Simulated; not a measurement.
# BaCo2As2: parallel and opposed starts

A self-consistent run ends on one state, which hangs on the start. Several orders of BaCo2As2 are therefore started and their energies compared.

Main program and level: unnamed code; PBEsol; plane-wave spin-polarised DFT, collinear, default PAW files, self-consistent single point.

## Step 1: Starting point

The structure is tetragonal, space group I4/mmm (No. 139). The conventional cell has a = 4.002 Å, b = 4.002 Å, c = 12.391 Å, α = 90.00°, β = 90.00°, γ = 90.00°. Nearest to Ba lie 8 As at 3.43 Å and 8 Co at 3.69 Å. Nearest to Co lie 4 As at 2.31 Å and 4 Co at 2.83 Å and 4 Ba at 3.69 Å. Nearest to As lie 4 Co at 2.31 Å and 4 Ba at 3.43 Å. Farther neighbours are not listed.

## Step 2: Order 1, typed as ferro ++

A self-consistent run from these starting moments shows which magnetic state they lead to.

All moments start parallel, the simplest order.

input.yaml reads:

```yaml
crystal:
  lattice:
    - [-2.0009678431, 2.0009678431, 6.1956056272]
    - [2.0009678431, -2.0009678431, 6.1956056272]
    - [2.0009678431, 2.0009678431, -6.1956056272]
  atoms:
    - { symbol: Ba, position: [0.0, 0.0, 0.0] }
    - { symbol: Co, position: [0.75, 0.25, 0.5], spin: 2.0 }
    - { symbol: Co, position: [0.25, 0.75, 0.5], spin: 2.0 }
    - { symbol: As, position: [0.65708188, 0.65708188, 0.0] }
    - { symbol: As, position: [0.34291812, 0.34291812, 0.0] }
magnetization:
  spin_polarized: true
kpoints:
  mp_grid: { grid: [16, 16, 16] }
hamiltonian:
  xc: pbesol
scf:
  occupations: { method: fermi_dirac, width: 0.15 }
  lower_state_search: "off"
checkpoint:
  write: ground.run
  compress: false
  write_wavefunctions: false
  write_every: 100000
output:
  write_density: true
  write_potential: true
  elf: true
  volumetric_format: npy
```

Started as:

```bash
> dft run input.yaml --threads 4 --pin off --max-ram 8192MiB --backend cpu --events-out ev --progress --plain --runs-dir out
```

Numbers of over 12 decimals in the logs are rounded to 6 here.

Log:

```text
basis.fft_grid_basis auto: the FFT boxes are laid along the combinations [[1, -1, 0], [0, 1, 0], [1, 0, 1]] of the cell's own vectors, 5.660, 6.811 and 4.002 Å long. The dense box has 40×48×27 points. Along the cell's own vectors, as sized, it would have 48×48×48, 2.13 times as many. Of the 16 symmetry operations that the crystal satisfies within crystal.symmetry.tolerance (time reversal apart; of a slab, those that  [...]
band count auto-derived: 48 (N_el = 74.0; filled up to band 37; 47 by the electrons, moments and atoms)
Engine: dft, aarch64-unknown-linux-gnu
Pseudopotentials: kind: paw
Pseudopotential: Ba, paw, valence charge 10, recommended cutoff 420 eV (normal), Ba.paw
Pseudopotential: Co, paw, valence charge 17, recommended cutoff 420 eV (normal), Co.paw
Pseudopotential: As, paw, valence charge 15, recommended cutoff 420 eV (normal), As.paw
Functional definition: PBEsol
  exchange = pbesol_x
  correlation = pbesol_c
Crystal: 5 atoms, lattice volume = 99.226 Å³
Basis set: ecut = 420 eV, 1953 PW (Γ), FFT grids on a1−a2, a2, a1+a3
Bands: 48, of which v1, the nominal top of the filled ones, is band 37 counted from 1 (36 counted from 0)
Symmetry: 16 space group operations
Space group: I4/mmm (ITA 139), of the structure as read, at distance tolerance 4.6e-5 Å
Magnetic group: BNS 139.531 (UNI 1191), of the structure as read, at distance tolerance 4.6e-5 Å
k-points: 349 of 4096
Non-local potential: Ba, projectors of the file, l = 0: 3, l = 1: 2, l = 2: 2, l = 3: 2
Non-local potential: Co, projectors of the file, l = 0: 3, l = 1: 2, l = 2: 3, l = 3: 1
Non-local potential: As, projectors of the file, l = 0: 2, l = 1: 2, l = 2: 3, l = 3: 1
PAW form: soft (Blöchl's): semilocal exchange-correlation on the pseudo side does not see the compensation charge
PAW frozen core: Ba, regenerated for the run's functional, and the local potential with it (the file was generated under x = pbe(κ = 0.804, μ = 0.219515), c = pbe(β = 0.066725))
PAW frozen core: Co, regenerated for the run's functional, and the local potential with it (the file was generated under x = pbe(κ = 0.804, μ = 0.219515), c = pbe(β = 0.066725))
PAW frozen core: As, regenerated for the run's functional, and the local potential with it (the file was generated under x = pbe(κ = 0.804, μ = 0.219515), c = pbe(β = 0.066725))
PAW one-centre angular grid: Ba, 194 points (default); XC on 64 Gauss nodes
PAW one-centre angular grid: Co, 590 points (default); XC on 64 Gauss nodes
PAW one-centre angular grid: As, 590 points (default); XC on 64 Gauss nodes
Initial density: superposition of atomic densities (chi_scale 0.1, normalization cell, long waves kept (reshape's long-wave potential 0.02 eV rms))
Starting moments: Σ|m| = 4 μB on 2 of 5 sites
Initial wavefunctions: pseudopotential atomic-orbital guess
Functional: x = pbesol(κ = 0.804, μ = 0.123457), c = pbesol(β = 0.046)
SCF iter   1: F=—  HF=-25679.293240 eV  |F-HF|=—  |Δ(HF+E_count)|=         —  Δρ=1.05e-1 (↑3.03e-2 ↓1.05e-1)  dr2=1.03e1  dr2_m=3.30e0  M=1.727 μB ∫|m|=1.953 μB  β_m=0.30  ethr=3.10e-3  ⟨swp⟩=9.5  Hψ=166707  notcnv=0  defer=83
preconditioner: auto → Kerker (q_TF=auto, 2.598 Å⁻¹)  [metal: Δε(μ)=0.002 eV  Ē_g=8.894 eV  σ=0.150 eV  W_gap=0.00  n_scr=32 (ndim 8)  ℏωp=22.4 eV  f_vac=0.000  D(μ)=3.03/eV (n_scr^D=24)]
spin=Collinear: Kerker preconditioning applied to the charge; magnetization (m = ρ↑ − ρ↓) channel mixes plain (no charge-response kernel on spin).
SCF iter   2: F=—  HF=-25678.614886 eV  |F-HF|=—  |Δ(HF+E_count)|=   6.78e-1  Δρ=6.43e-2 (↑6.43e-2 ↓2.07e-2)  dr2=5.13e0  dr2_m=7.93e-1  M=2.150 μB ∫|m|=2.418 μB  β_m=0.30  ethr=3.10e-3  ⟨swp⟩=3.3  Hψ=66425  notcnv=0  defer=707
SCF iter   3: F=—  HF=-25678.288581 eV  |F-HF|=—  |Δ(HF+E_count)|=   3.26e-1  Δρ=4.27e-2 (↑3.14e-2 ↓4.27e-2)  dr2=1.57e0  dr2_m=1.07e0  M=1.729 μB ∫|m|=1.979 μB  β_m=0.30  ethr=3.10e-3  ⟨swp⟩=3.0  Hψ=53435  notcnv=0  defer=259
SCF iter   4: F=—  HF=-25677.879170 eV  |F-HF|=—  |Δ(HF+E_count)|=   4.09e-1  Δρ=3.04e-2 (↑3.04e-2 ↓1.72e-2)  dr2=2.40e-1  dr2_m=5.03e-1  M=1.758 μB ∫|m|=1.981 μB  β_m=0.30  ethr=2.12e-3  ⟨swp⟩=4.6  Hψ=65094  notcnv=0  defer=313
SCF iter   5: F=—  HF=-25677.893549 eV  |F-HF|=—  |Δ(HF+E_count)|=   1.44e-2  Δρ=2.37e-2 (↑2.37e-2 ↓1.99e-2)  dr2=4.96e-2  dr2_m=4.26e-1  M=1.613 μB ∫|m|=1.829 μB  β_m=0.30  ethr=3.25e-4  ⟨swp⟩=1.5  Hψ=41882  notcnv=0  defer=332
SCF iter   6: F=—  HF=-25677.920885 eV  |F-HF|=—  |Δ(HF+E_count)|=   2.73e-2  Δρ=1.95e-2 (↑1.94e-2 ↓1.95e-2)  dr2=2.27e-3  dr2_m=3.44e-1  M=1.497 μB ∫|m|=1.703 μB  β_m=0.30  ethr=6.70e-5  ⟨swp⟩=2.0  Hψ=64456  notcnv=0  defer=338
SCF iter   7: F=—  HF=-25677.940012 eV  |F-HF|=—  |Δ(HF+E_count)|=   1.91e-2  Δρ=1.84e-2 (↑1.59e-2 ↓1.84e-2)  dr2=5.92e-3  dr2_m=2.68e-1  M=1.406 μB ∫|m|=1.601 μB  β_m=0.30  ethr=3.07e-6  ⟨swp⟩=2.0  Hψ=56391  notcnv=0  defer=338
SCF iter   8: F=—  HF=-25677.957844 eV  |F-HF|=—  |Δ(HF+E_count)|=   1.78e-2  Δρ=1.57e-2 (↑1.41e-2 ↓1.57e-2)  dr2=3.86e-3  dr2_m=2.02e-1  M=1.336 μB ∫|m|=1.518 μB  β_m=0.30  ethr=3.07e-6  ⟨swp⟩=2.2  Hψ=59264  notcnv=0  defer=338
SCF iter   9: F=—  HF=-25677.970094 eV  |F-HF|=—  |Δ(HF+E_count)|=   1.23e-2  Δρ=1.36e-2 (↑1.23e-2 ↓1.36e-2)  dr2=2.33e-3  dr2_m=1.52e-1  M=1.274 μB ∫|m|=1.446 μB  β_m=0.30  ethr=3.07e-6  ⟨swp⟩=2.0  Hψ=53320  notcnv=0  defer=339
SCF iter  10: F=—  HF=-25677.979315 eV  |F-HF|=—  |Δ(HF+E_count)|=   9.22e-3  Δρ=1.14e-2 (↑1.10e-2 ↓1.14e-2)  dr2=4.38e-4  dr2_m=1.14e-1  M=1.222 μB ∫|m|=1.384 μB  β_m=0.30  ethr=3.07e-6  ⟨swp⟩=1.6  Hψ=42957  notcnv=0  defer=339
[...]
spin-set hold released at iteration 11 (site moments contracting): the magnetisation degrees of freedom join the quasi-Newton model from the next iteration; the mixer history was flushed
[...]
SCF iter  15: F=—  HF=-25678.011733 eV  |F-HF|=—  |Δ(HF+E_count)|=   1.92e-3  Δρ=1.48e-3 (↑4.92e-4 ↓1.48e-3)  dr2=1.53e-3  dr2_m=7.21e-4  M=0.759 μB ∫|m|=0.828 μB  β_m=0.84  ethr=4.84e-7  ⟨swp⟩=2.0  Hψ=59106  notcnv=0  defer=545
SCF iter  16: F=—  HF=-25678.012883 eV  |F-HF|=—  |Δ(HF+E_count)|=   1.15e-3  Δρ=1.09e-3 (↑1.09e-3 ↓7.95e-4)  dr2=2.80e-3  dr2_m=4.39e-5  M=0.670 μB ∫|m|=0.726 μB  β_m=0.92  ethr=4.84e-7  ⟨swp⟩=2.5  Hψ=61913  notcnv=0  defer=545
SCF iter  17: F=—  HF=-25678.012851 eV  |F-HF|=—  |Δ(HF+E_count)|=   3.19e-5  Δρ=6.66e-4 (↑6.66e-4 ↓4.59e-4)  dr2=9.29e-4  dr2_m=2.37e-5  M=0.651 μB ∫|m|=0.705 μB  β_m=0.67  ethr=4.84e-7  ⟨swp⟩=2.0  Hψ=46562  notcnv=0  defer=545
SCF iter  18: F=—  HF=-25678.012789 eV  |F-HF|=—  |Δ(HF+E_count)|=   6.25e-5  Δρ=1.03e-4 (↑9.61e-5 ↓1.03e-4)  dr2=3.56e-6  dr2_m=7.34e-6  M=0.631 μB ∫|m|=0.683 μB  β_m=0.84  ethr=4.84e-7  ⟨swp⟩=2.3  Hψ=59443  notcnv=0  defer=545
SCF iter  19: F=—  HF=-25678.012804 eV  |F-HF|=—  |Δ(HF+E_count)|=   1.52e-5  Δρ=8.98e-5 (↑2.61e-5 ↓8.98e-5)  dr2=8.30e-6  dr2_m=1.39e-6  M=0.619 μB ∫|m|=0.670 μB  β_m=0.92  ethr=4.80e-9  ⟨swp⟩=2.5  Hψ=63754  notcnv=0  defer=545
SCF iter  20: F=—  HF=-25678.012805 eV  |F-HF|=—  |Δ(HF+E_count)|=   1.11e-6  Δρ=2.48e-5 (↑7.26e-6 ↓2.48e-5)  dr2=2.88e-7  dr2_m=1.96e-7  M=0.614 μB ∫|m|=0.665 μB  β_m=0.86  ethr=4.80e-9  ⟨swp⟩=2.0  Hψ=52365  notcnv=0  defer=545
SCF iter  21: F=—  HF=-25678.012805 eV  |F-HF|=—  |Δ(HF+E_count)|=   2.49e-7  Δρ=1.85e-5 (↑1.85e-5 ↓1.03e-5)  dr2=7.65e-7  dr2_m=1.68e-8  M=0.612 μB ∫|m|=0.662 μB  β_m=0.86  ethr=3.90e-10  ⟨swp⟩=2.4  Hψ=60056  notcnv=0  defer=545
iter 22 met the thresholds in force, and the SCF goes on: an eigenvalue changes by 0.68 meV, over its tolerance of 0.50 meV (output.eigenvalues, Limitations)
SCF iter  22: F=-25678.012805 eV  HF=-25678.012805 eV  |F-HF|=2.21e-8  |Δ(HF+E_count)|=   2.53e-8  Δρ=2.55e-6 (↑1.96e-6 ↓2.55e-6)  dr2=2.55e-8  dr2_m=1.59e-10  M=0.611 μB ∫|m|=0.661 μB  β_m=0.93  ethr=1.35e-10  ⟨swp⟩=7.8  Hψ=107581  notcnv=0
SCF iter  23: F=-25678.012805 eV  HF=-25678.012805 eV  |F-HF|=9.38e-9  |Δ(HF+E_count)|=   1.33e-9  Δρ=1.70e-6 (↑1.70e-6 ↓1.39e-6)  dr2=1.02e-8  dr2_m=6.09e-11  M=0.611 μB ∫|m|=0.661 μB  ethr=3.45e-11  ⟨swp⟩=2.0  Hψ=71384  notcnv=0
the search or the solves at the SCF's close seem to have found levels that the self-consistency loop had missed (the run counts 2). By its estimate they hold under 1e-12 electrons; where the run keeps them, the occupations were computed again with them
SCF 1 converged in 23 iterations: F = -25678.012805 eV  dr2 = 1.02e-8
  greatest PAW one-centre occupation: 1.001 electrons in one spin orbital (limit 2), on the Co atom at site 2 (counted from 0), in its partial waves of l = 1
SCF converged after 23 iterations
an eigenvalue changed by more than its tolerance at an iteration that met the thresholds in force, so the SCF went on 1 time: the last check found none over its tolerance
Magnetization: 0.6111 μB (37.3055 up, 36.6945 down)
Absolute magnetization: 0.6618 μB (∫|ρ↑−ρ↓|, with the PAW one-centre terms)
Spin contamination: 0.0263 ħ² per cell (⟨S²⟩ above its minimum at these occupations)
Per-site moments (μB) at R_I (Å): [(0.00557258, 1.416765), (0.298988, 0.952287), (0.298988, 0.952287), (-0.000139488, 0.952287), (-0.000139488, 0.952287)]
Free energy (F): -25678.012805 eV
Harris-Foulkes:  -25678.012805 eV  (|F-HF|=9.38e-9)
Internal energy: -25677.696277 eV  (E = F + TS)
E sigma→0 (E₀):  -25677.854541 eV
Entropy (-TS):   -0.316529 eV (-63.306 meV/atom)
Fermi energy:    12.592634 eV
--- Per-component energies (eV) ---
  E_band       = -1098.670367
  E_kinetic    = 1288.655649
  E_local      = -13912.382531  (includes V_loc(G=0)·N_el)
  E_nonlocal   = -355.082631
  E_hartree    = 6574.755415
  E_xc         = -640.856047
  E_vxc        = -704.789811  (∫ρ·V_xc dr)
  E_paw        = -11700.453231  (= ΣΔE_a)
  E_vpaw       = -564.595196  (= ΣTr[D̂ρ^β])
  E_aug_tail   = 0.000178  (compensation charges beyond the density's cutoff)
  E_ewald      = -6934.794207
  E_core_change = 2.461129  (= ΣΔE_core)
  E_smearing   = -0.316529  (= −TS)
  E_closure    = 0.000000  (closes the sum)
  Σ components = -25678.012805   (vs F -25678.012805, Δ=0.00e0)
--- Band table (eV; the first three rows and the last of 698) ---
  k-point 0 ↑: bands = [... 33 lower, 11.5175, 11.8044, 11.8044, 11.9849, 12.8867, 14.8057, 14.8057, 15.4151, ... 7 higher]
  k-point 1 ↑: bands = [... 33 lower, 11.4808, 11.6625, 11.7499, 12.1072, 12.9151, 14.3295, 14.8716, 15.2657, ... 7 higher]
  k-point 2 ↑: bands = [... 33 lower, 11.4090, 11.4865, 11.6063, 12.2251, 12.9668, 13.7471, 14.9594, 15.0747, ... 7 higher]
  k-point 348 ↓: bands = [... 33 lower, 12.0871, 12.1579, 12.1579, 12.5245, 12.5329, 13.4675, 14.7168, 14.7168, ... 7 higher]
```

Elapsed: 2.8 min, on 4 threads of Arm Neoverse V2, shared host; peak memory 2 GiB; 11 min of CPU time.

Site moment by atom:

```
atom  site moment (μB)
 Ba1             0.006
 Co2             0.299
 Co3             0.299
 As4             0.000
 As5             0.000
```

The run ends ferromagnetic, with moments up to 0.299 μB.

Spin density in the ac plane of the conventional cell at fractional y = 0.000, with atoms of Ba and Co and As within 0.2 Å of it.

Ten even steps from '_' (-0.03 × 1e-1 e/Å³) to '@' (6.98 × 1e-1 e/Å³), each cell a mean:
```
____________________________
____________________________
____________________________
____________________________
____________________________
__________..**@@--__________
____________--++::__________
____________________________
____________________________
____________________________
____________________________
____________________________
____________________________
____________________________
____________________________
____________________________
____________________________
__________..**@@--__________
____________--++::__________
____________________________
____________________________
____________________________
____________________________
____________________________
```
Columns run along a (4.0 Å), rows up along c (12.4 Å), edges of the conventional cell, whose origin can differ from the input's. Atoms in or near the plane, at fractional coordinates: Ba at (0.00, 0.00), Co at (0.50, 0.75), Co at (0.50, 0.25), As at (0.00, 0.66), As at (0.00, 0.34).

Valence density in the ac plane of the conventional cell at fractional y = 0.000, with atoms of Ba and Co and As within 0.2 Å of it. It is the smooth field of the valence electrons, not physical close to the nuclei.

Values in e/Å³, 24 rows by 14 columns, each cell a mean:
```
 1  1  1  1  0  0  0  0  0  0  0  1  1  1
 1  1  1  0  0  0  0  0  0  0  0  0  1  1
 0  0  0  0  0  0  0  0  0  0  0  0  0  0
 0  0  0  0  0  0  0  0  0  0  0  0  0  0
 0  0  0  0  0  1  3  3  2  1  0  0  0  0
 0  0  0  0  1  6 23 34 15  3  1  0  0  0
 1  1  1  1  1  4 15 21  9  2  1  1  1  1
17  9  2  1  0  1  1  1  1  1  1  1  4 13
21 10  2  1  0  0  0  0  0  0  0  1  5 15
 2  1  1  0  0  0  0  0  0  0  0  0  1  2
 0  0  0  0  0  0  0  0  0  0  0  0  0  0
 0  0  0  0  0  0  0  0  0  0  0  0  0  0
 0  0  0  0  0  0  0  0  0  0  0  0  0  0
 0  0  0  0  0  0  0  0  0  0  0  0  0  0
 5  3  1  0  0  0  0  0  0  0  0  1  2  4
26 13  3  1  0  0  0  0  0  0  0  1  6 19
 9  5  1  1  1  1  3  3  2  1  1  1  2  7
 1  0  0  0  1  6 23 34 15  3  1  0  0  1
 0  0  0  0  1  4 15 21  9  2  0  0  0  0
 0  0  0  0  0  1  1  1  1  0  0  0  0  0
 0  0  0  0  0  0  0  0  0  0  0  0  0  0
 0  0  0  0  0  0  0  0  0  0  0  0  0  0
 1  1  1  0  0  0  0  0  0  0  0  1  1  1
 0  1  1  1  0  0  0  0  0  0  1  1  1  1
```
Columns run along a (4.0 Å), rows up along c (12.4 Å), edges of the conventional cell, whose origin can differ from the input's. Atoms in or near the plane, at fractional coordinates: Ba at (0.00, 0.00), Co at (0.50, 0.75), Co at (0.50, 0.25), As at (0.00, 0.66), As at (0.00, 0.34).

ELF in the ac plane of the conventional cell at fractional y = 0.000, with atoms of Ba and Co and As within 0.2 Å of it. It is the smooth field of the valence electrons, not physical close to the nuclei.

Values, 24 rows by 14 columns, each cell a mean:
```
0.27 0.50 0.80 0.82 0.54 0.18 0.05 0.03 0.08 0.31 0.70 0.84 0.70 0.36
0.81 0.80 0.73 0.50 0.21 0.09 0.08 0.09 0.08 0.12 0.32 0.62 0.77 0.80
0.37 0.31 0.20 0.12 0.11 0.16 0.21 0.22 0.19 0.13 0.10 0.15 0.25 0.34
0.06 0.07 0.10 0.14 0.18 0.21 0.22 0.22 0.22 0.20 0.17 0.12 0.09 0.07
0.16 0.18 0.18 0.17 0.16 0.22 0.33 0.36 0.28 0.19 0.16 0.18 0.18 0.17
0.38 0.38 0.33 0.20 0.21 0.48 0.80 0.88 0.69 0.34 0.17 0.26 0.36 0.38
0.48 0.52 0.53 0.38 0.25 0.40 0.66 0.74 0.56 0.30 0.28 0.47 0.53 0.50
0.24 0.34 0.53 0.57 0.40 0.26 0.24 0.25 0.24 0.30 0.49 0.59 0.47 0.28
0.25 0.35 0.56 0.63 0.56 0.39 0.27 0.24 0.31 0.46 0.61 0.62 0.48 0.28
0.62 0.66 0.69 0.66 0.52 0.33 0.21 0.19 0.25 0.41 0.59 0.68 0.68 0.64
0.69 0.67 0.60 0.46 0.27 0.14 0.08 0.06 0.09 0.18 0.35 0.53 0.63 0.68
0.32 0.30 0.24 0.16 0.09 0.05 0.03 0.03 0.04 0.06 0.11 0.20 0.27 0.32
0.45 0.42 0.34 0.23 0.12 0.06 0.04 0.03 0.04 0.08 0.16 0.28 0.38 0.43
0.73 0.71 0.68 0.56 0.37 0.20 0.11 0.09 0.14 0.26 0.45 0.62 0.70 0.72
0.49 0.57 0.66 0.66 0.55 0.38 0.25 0.23 0.29 0.45 0.62 0.67 0.63 0.53
0.21 0.29 0.53 0.62 0.53 0.35 0.24 0.22 0.28 0.42 0.58 0.61 0.43 0.23
0.32 0.42 0.56 0.53 0.33 0.26 0.33 0.36 0.29 0.27 0.42 0.57 0.51 0.36
0.49 0.50 0.47 0.31 0.24 0.47 0.80 0.88 0.68 0.35 0.23 0.39 0.49 0.49
0.31 0.30 0.26 0.18 0.19 0.39 0.67 0.74 0.57 0.29 0.16 0.22 0.29 0.31
0.12 0.13 0.15 0.17 0.17 0.19 0.23 0.25 0.22 0.18 0.17 0.17 0.15 0.12
0.08 0.08 0.08 0.12 0.17 0.21 0.24 0.24 0.23 0.20 0.14 0.10 0.08 0.08
0.58 0.51 0.36 0.19 0.11 0.12 0.17 0.18 0.15 0.10 0.13 0.26 0.43 0.54
0.73 0.79 0.81 0.65 0.32 0.11 0.06 0.06 0.07 0.16 0.47 0.75 0.82 0.76
0.11 0.34 0.75 0.85 0.61 0.22 0.04 0.03 0.08 0.36 0.75 0.85 0.61 0.19
```
Columns run along a (4.0 Å), rows up along c (12.4 Å), edges of the conventional cell, whose origin can differ from the input's. Atoms in or near the plane, at fractional coordinates: Ba at (0.00, 0.00), Co at (0.50, 0.75), Co at (0.50, 0.25), As at (0.00, 0.66), As at (0.00, 0.34).

(Continued in part 2 of 2.)

[Logs and program files are shortened in this print: banners, set-up blocks, solver, clock and traceback lines can be left out without a mark of their own.]

[Logs are printed without paths, hosts, clocks, repeated set-up lines and the standing remarks that a program may print on its own settings, such as how far it seeks lower states.]

[Hosts, paths, dates, database ids (printed as entryN), source tags and the programs' standing remarks are cut or masked in the printed files.]

[Where a cell is said to come from a database of computed structures, the database is the Materials Project.]
